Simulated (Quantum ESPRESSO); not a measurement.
# SiC (Moissanite 3C): what a setting does to the phonons

Aim: how the phonons of SiC (Moissanite 3C) move with one setting, and at what cost.

Calculated with Quantum ESPRESSO 7.5; DFT LDA, scalar-relativistic, plane waves, PseudoDojo norm-conserving pseudopotentials.

## (1) Starting point

Symmetry: F-43m, No. 216, cubic system. The conventional cell has a = 4.358 Å, b = 4.358 Å, c = 4.358 Å, α = 90.00°, β = 90.00°, γ = 90.00°. Nearest to Si lie 4 C at 1.89 Å. Nearest to C lie 4 Si at 1.89 Å. Farther neighbours are not listed.

As a file:

```cif
data_structure
_symmetry_space_group_name_H-M 'F-43m'
_symmetry_Int_Tables_number 216
_cell_length_a 4.3580
_cell_length_b 4.3580
_cell_length_c 4.3580
_cell_angle_alpha 90.000
_cell_angle_beta 90.000
_cell_angle_gamma 90.000
_cell_volume 82.77
loop_
_atom_site_label
_atom_site_type_symbol
_atom_site_symmetry_multiplicity
_atom_site_Wyckoff_symbol
_atom_site_fract_x
_atom_site_fract_y
_atom_site_fract_z
_atom_site_occupancy
Si1 Si 4 a 0.00000 0.00000 0.00000 1
C1 C 4 d 0.25000 0.25000 0.75000 1
```

## (2) A first look

Before anything dear is run, a loose run with smearing shows whether this is a metal and how far the cell is from rest.

Input file probe.in:

```
&CONTROL
  calculation = 'scf'
  prefix      = 'x'
  outdir      = './tmp'
  pseudo_dir  = './pseudo'
  tprnfor     = .true.
  tstress     = .true.
  verbosity   = 'high'
/
&SYSTEM
  ibrav       = 0
  nat         = 2
  ntyp        = 2
  ecutwfc     = 82.0
  occupations = 'smearing'
  smearing    = 'gaussian'
  degauss     = 0.01
/
&ELECTRONS
  conv_thr         = 1.0d-07
  mixing_beta      = 0.7
  electron_maxstep = 100
/
ATOMIC_SPECIES
 Si     28.0850  Si.upf
 C      12.0110  C.upf
CELL_PARAMETERS angstrom
    -2.179000000    0.000000000    2.179000000
     0.000000000    2.179000000    2.179000000
    -2.179000000    2.179000000    0.000000000
ATOMIC_POSITIONS crystal
 Si     0.000000000   0.000000000   0.000000000
 C      0.250000000   0.250000000   0.250000000
K_POINTS automatic
 8 8 8 0 0 0
```

Command:

```bash
> OMP_NUM_THREADS=1 mpirun -n 4 pw.x -nk 4 -in probe.in > probe.out
```

The log of the run:

```text
[banners, grids, parts of the stress and lines that vanish by symmetry left out]
Program PWSCF v.7.5
     Message from routine setup:
     using ibrav=0 with symmetry is DISCOURAGED, use correct ibrav instead
[...]
kinetic-energy cutoff     =      82.0000  Ry
     charge density cutoff     =     328.0000  Ry
     scf convergence threshold =      1.0E-07
[...]
Exchange-correlation= SLA  PW   NOGX NOGC
                           (   1   4   0   0   0   0   0)
[...]
24 Sym. Ops. (no inversion) found
[...]
(     0          1          0      )
                  (     0          0          1      )
[...]
(  0.0000000  1.0000000  0.0000000 )
                  ( -0.0000000 -0.0000000  1.0000000 )
[...]
(     1          0         -1      )
                  (     0          0         -1      )
[...]
(  0.0000000  1.0000000  0.0000000 )
[...]
(    -1          0          1      )
                  (    -1          0          0      )
[...]
( -0.0000000 -0.0000000  1.0000000 )
                  (  0.0000000 -1.0000000 -0.0000000 )
[...]
number of k points=    29  Gaussian smearing, width (Ry)=  0.0100
[...]
End of self-consistent calculation
[...]
the Fermi energy is     9.9920 ev
!    total energy              =     -20.63318244 Ry
[...]
convergence has been achieved in   8 iterations
[...]
atom    1 type  1   force =     0.00000000    0.00000000   -0.00000000
     atom    2 type  2   force =    -0.00000000   -0.00000000    0.00000000
[...]
Total force =     0.000000     Total SCF correction =     0.000000
[...]
total   stress  (Ry/bohr**3)                   (kbar)     P=      -49.53
[...]
XML data file, charge density, pseudopotentials, collected wavefunctions

   JOB DONE.
```

Run time: 2.5 s. Hardware: 4 MPI ranks of Intel Xeon 6975P-C (Granite Rapids), shared host.

Numbers from this step:

```
volume per atom   : 10.35 Å³
pressure          : -4.953 GPa
gap on the k-mesh : 1.328 eV
```

A gap of 1.3 eV opens on this mesh, so the crystal is taken as an insulator; the start stands at -5.0 GPa.

## (3) Relaxing the cell and atoms

Frequencies change by per cents with a per cent of volume, so the structure is first brought to rest at this level of theory.

Input file relax.in:

```
&CONTROL
  calculation   = 'vc-relax'
  prefix        = 'x'
  outdir        = './tmp'
  pseudo_dir    = './pseudo'
  tprnfor       = .true.
  tstress       = .true.
  forc_conv_thr = 2.0d-05
  etot_conv_thr = 1.0d-07
  nstep         = 40
/
&SYSTEM
  ibrav       = 0
  nat         = 2
  ntyp        = 2
  ecutwfc     = 82.0
  occupations = 'fixed'
  nbnd        = 6
/
&ELECTRONS
  conv_thr         = 1.0d-11
  mixing_beta      = 0.7
  electron_maxstep = 100
/
&IONS
/
&CELL
  press_conv_thr = 0.2
/
ATOMIC_SPECIES
 Si     28.0850  Si.upf
 C      12.0110  C.upf
CELL_PARAMETERS angstrom
    -2.179000000    0.000000000    2.179000000
     0.000000000    2.179000000    2.179000000
    -2.179000000    2.179000000    0.000000000
ATOMIC_POSITIONS crystal
 Si     0.000000000   0.000000000   0.000000000
 C      0.250000000   0.250000000   0.250000000
K_POINTS automatic
 12 12 12 0 0 0
```

Command:

```bash
> OMP_NUM_THREADS=1 mpirun -n 4 pw.x -nk 4 -in relax.in > relax.out
```

The log of the run:

```text
[banners, grids, parts of the stress and lines that vanish by symmetry left out]
[banner, memory and clock lines left out]
Program PWSCF v.7.5

[...]
kinetic-energy cutoff     =      82.0000  Ry
     charge density cutoff     =     328.0000  Ry
     scf convergence threshold =      1.0E-11
[...]
energy convergence thresh.=      1.0E-07
     force convergence thresh. =      2.0E-05
     press convergence thresh. =      2.0E-01
     Exchange-correlation= SLA  PW   NOGX NOGC
                           (   1   4   0   0   0   0   0)
[...]
24 Sym. Ops. (no inversion) found
[...]
number of k points=    72
[...]
End of self-consistent calculation
[...]
highest occupied, lowest unoccupied level (ev):     9.2522   10.5812
!    total energy              =     -20.63327135 Ry
[...]
convergence has been achieved in  17 iterations
[...]
atom    1 type  1   force =    -0.00000000    0.00000000   -0.00000000
     atom    2 type  2   force =    -0.00000000    0.00000000   -0.00000000
     Total force =     0.000000     Total SCF correction =     0.000000
[...]
total   stress  (Ry/bohr**3)                   (kbar)     P=      -49.65
[...]
number of bfgs steps    =   0
[...]
CELL_PARAMETERS (angstrom)
[...]
ATOMIC_POSITIONS (crystal)
Si              -0.0000000000       -0.0000000000        0.0000000000
C                0.2500000000        0.2500000000        0.2500000000
[...]
New effective cutoffs (rho, wfc):  333.32   83.39
[...]
End of self-consistent calculation
[...]
highest occupied, lowest unoccupied level (ev):     9.5730   10.8813
!    total energy              =     -20.63379970 Ry
[...]
convergence has been achieved in  10 iterations
[...]
atom    1 type  1   force =    -0.00000000   -0.00000000    0.00000000
     atom    2 type  2   force =     0.00000000    0.00000000   -0.00000000
     Total force =     0.000000     Total SCF correction =     0.000000
[...]
total   stress  (Ry/bohr**3)                   (kbar)     P=        6.45
[...]
number of bfgs steps    =   1
[...]
CELL_PARAMETERS (angstrom)
[...]
ATOMIC_POSITIONS (crystal)
Si               0.0000000000       -0.0000000000       -0.0000000000
C                0.2500000000        0.2500000000        0.2500000000
[...]
New effective cutoffs (rho, wfc):  332.67   83.23
[...]
End of self-consistent calculation
[...]
highest occupied, lowest unoccupied level (ev):     9.5362   10.8469
!    total energy              =     -20.63380804 Ry
[...]
convergence has been achieved in  12 iterations
[...]
atom    1 type  1   force =    -0.00000000    0.00000000    0.00000000
     atom    2 type  2   force =     0.00000000   -0.00000000   -0.00000000
     Total force =     0.000000     Total SCF correction =     0.000000
[...]
total   stress  (Ry/bohr**3)                   (kbar)     P=       -0.21
[...]
number of bfgs steps    =   2
[...]
small trust_radius: resetting bfgs history
[...]
CELL_PARAMETERS (angstrom)
[...]
ATOMIC_POSITIONS (crystal)
Si               0.0000000000       -0.0000000000       -0.0000000000
C                0.2500000000        0.2500000000        0.2500000000
[...]
New effective cutoffs (rho, wfc):  332.70   83.24
[...]
End of self-consistent calculation
[...]
highest occupied, lowest unoccupied level (ev):     9.5375   10.8482
!    total energy              =     -20.63380805 Ry
[...]
convergence has been achieved in   7 iterations
[...]
atom    1 type  1   force =     0.00000000    0.00000000    0.00000000
     atom    2 type  2   force =    -0.00000000   -0.00000000   -0.00000000
     Total force =     0.000000     Total SCF correction =     0.000000
[...]
total   stress  (Ry/bohr**3)                   (kbar)     P=        0.03
[...]
bfgs converged in   4 scf cycles and   3 bfgs steps
[...]
End of BFGS Geometry Optimization
     Final enthalpy           =     -20.6338080513 Ry
     File ./tmp/x.bfgs deleted, as requested
[...]
CELL_PARAMETERS (angstrom)
[...]
ATOMIC_POSITIONS (crystal)
Si               0.0000000000       -0.0000000000       -0.0000000000
C                0.2500000000        0.2500000000        0.2500000000
[...]
Final scf calculation at the relaxed structure.
[...]
kinetic-energy cutoff     =      82.0000  Ry
     charge density cutoff     =     328.0000  Ry
     scf convergence threshold =      1.0E-13
[...]
press convergence thresh. =      2.0E-01
     Exchange-correlation= SLA  PW   NOGX NOGC
                           (   1   4   0   0   0   0   0)
[...]
24 Sym. Ops. (no inversion) found
[...]
number of k points=    72
[...]
c_bands:  1 eigenvalues not converged
     c_bands:  1 eigenvalues not converged
     c_bands:  1 eigenvalues not converged
     c_bands:  1 eigenvalues not converged
[...]
c_bands:  1 eigenvalues not converged
     c_bands:  1 eigenvalues not converged
[...]
End of self-consistent calculation
[...]
highest occupied, lowest unoccupied level (ev):     9.5377   10.8482
!    total energy              =     -20.63379392 Ry
[...]
convergence has been achieved in  15 iterations
[...]
atom    1 type  1   force =    -0.00000000   -0.00000000   -0.00000000
     atom    2 type  2   force =     0.00000000    0.00000000   -0.00000000
     Total force =     0.000000     Total SCF correction =     0.000000
[...]
total   stress  (Ry/bohr**3)                   (kbar)     P=       -0.16
[...]
XML data file, charge density, pseudopotentials, collected wavefunctions
```

The job ended after 14 s (4 MPI ranks).

Relaxation path:

| step | energy less that of the first step (eV) | largest force (eV/Å) | pressure (GPa) | volume (Å³) |
| --- | --- | --- | --- | --- |
| 1 | 0.0000 | 0.0000 | -4.96 | 20.69 |
| 2 | -0.0072 | 0.0000 | 0.65 | 20.17 |
| 3 | -0.0073 | 0.0000 | -0.02 | 20.23 |
| 4 | -0.0073 | 0.0000 | 0.00 | 20.23 |
| 5 | -0.0071 | 0.0000 | -0.02 | 20.23 |

| conventional cell, symmetrised | before | after | change |
| --- | --- | --- | --- |
| a (Å) | 4.358 | 4.325 | -0.8 % |
| b (Å) | 4.358 | 4.325 | -0.8 % |
| c (Å) | 4.358 | 4.325 | -0.8 % |
| volume (Å³/atom) | 10.35 | 10.11 | -2.2 % |

Final coordinates:

```cif
data_structure
_symmetry_space_group_name_H-M 'P 1'
_symmetry_Int_Tables_number 1
_cell_length_a 3.0584
_cell_length_b 3.0584
_cell_length_c 3.0584
_cell_angle_alpha 60.000
_cell_angle_beta 60.000
_cell_angle_gamma 60.000
_cell_volume 20.23
loop_
_atom_site_label
_atom_site_type_symbol
_atom_site_fract_x
_atom_site_fract_y
_atom_site_fract_z
_atom_site_occupancy
Si1 Si 0.00000 0.00000 0.00000 1
C2 C 0.25000 0.25000 0.25000 1
```

The last row of the table of steps is pw.x's closing run on a basis chosen anew for the final cell, so its energy can jump.

Numbers from this step:

| Quantity | Value |
| --- | --- |
| volume per atom | 10.11 Å³ |
| pressure | -0.016 GPa |
| gap on the k-mesh | 1.311 eV |

The volume changes by -2.2 % from the cell with which this run began.

## (4) Ground state

Perturbation theory inherits every error of the wavefunctions, so the threshold is set near the limit of the arithmetic. With a gap, occupations are fixed, which also allows the response to an electric field.

Input file scf.in:

```
&CONTROL
  calculation = 'scf'
  prefix      = 'x'
  outdir      = './tmp'
  pseudo_dir  = './pseudo'
  tprnfor     = .true.
  tstress     = .true.
/
&SYSTEM
  ibrav       = 0
  nat         = 2
  ntyp        = 2
  ecutwfc     = 82.0
  occupations = 'fixed'
  nbnd        = 6
/
&ELECTRONS
  conv_thr         = 1.0d-12
  mixing_beta      = 0.7
  electron_maxstep = 100
/
ATOMIC_SPECIES
 Si     28.0850  Si.upf
 C      12.0110  C.upf
CELL_PARAMETERS angstrom
    -2.162620712    0.000000000    2.162620712
     0.000000000    2.162620712    2.162620712
    -2.162620712    2.162620712    0.000000000
ATOMIC_POSITIONS crystal
 Si     0.000000000   0.000000000   0.000000000
 C      0.250000000   0.250000000   0.250000000
K_POINTS automatic
 12 12 12 0 0 0
```

Command:

```bash
> OMP_NUM_THREADS=1 mpirun -n 4 pw.x -nk 4 -in scf.in > scf.out
```

The log of the run:

```text
[banners, grids, parts of the stress and lines that vanish by symmetry left out]
[banner, memory and clock lines left out]
Program PWSCF v.7.5

[...]
kinetic-energy cutoff     =      82.0000  Ry
     charge density cutoff     =     328.0000  Ry
     scf convergence threshold =      1.0E-12
[...]
Exchange-correlation= SLA  PW   NOGX NOGC
                           (   1   4   0   0   0   0   0)
[...]
24 Sym. Ops. (no inversion) found
[...]
number of k points=    72
[...]
c_bands:  1 eigenvalues not converged
[...]
End of self-consistent calculation
[...]
highest occupied, lowest unoccupied level (ev):     9.5377   10.8482
!    total energy              =     -20.63379392 Ry
[...]
convergence has been achieved in  13 iterations
[...]
atom    1 type  1   force =     0.00000000   -0.00000000    0.00000000
     atom    2 type  2   force =    -0.00000000    0.00000000   -0.00000000
     Total force =     0.000000     Total SCF correction =     0.000000
[...]
total   stress  (Ry/bohr**3)                   (kbar)     P=       -0.16
[...]
XML data file, charge density, pseudopotentials, collected wavefunctions
```

Elapsed: 4 s, on 4 MPI ranks; 15 s of CPU time.

The cell stands at -0.016 GPa, close enough for phonons.

[end of part 1 of 8]

[Host names and launcher messages were left out of these logs when they were recorded.]

[Logs are printed without paths, hosts, clocks, repeated set-up lines and the standing remarks that a program may print on its own settings, such as how far it seeks lower states.]

[Hosts, paths, dates, database ids (printed as entryN), source tags and the programs' standing remarks are cut or masked in the printed files.]
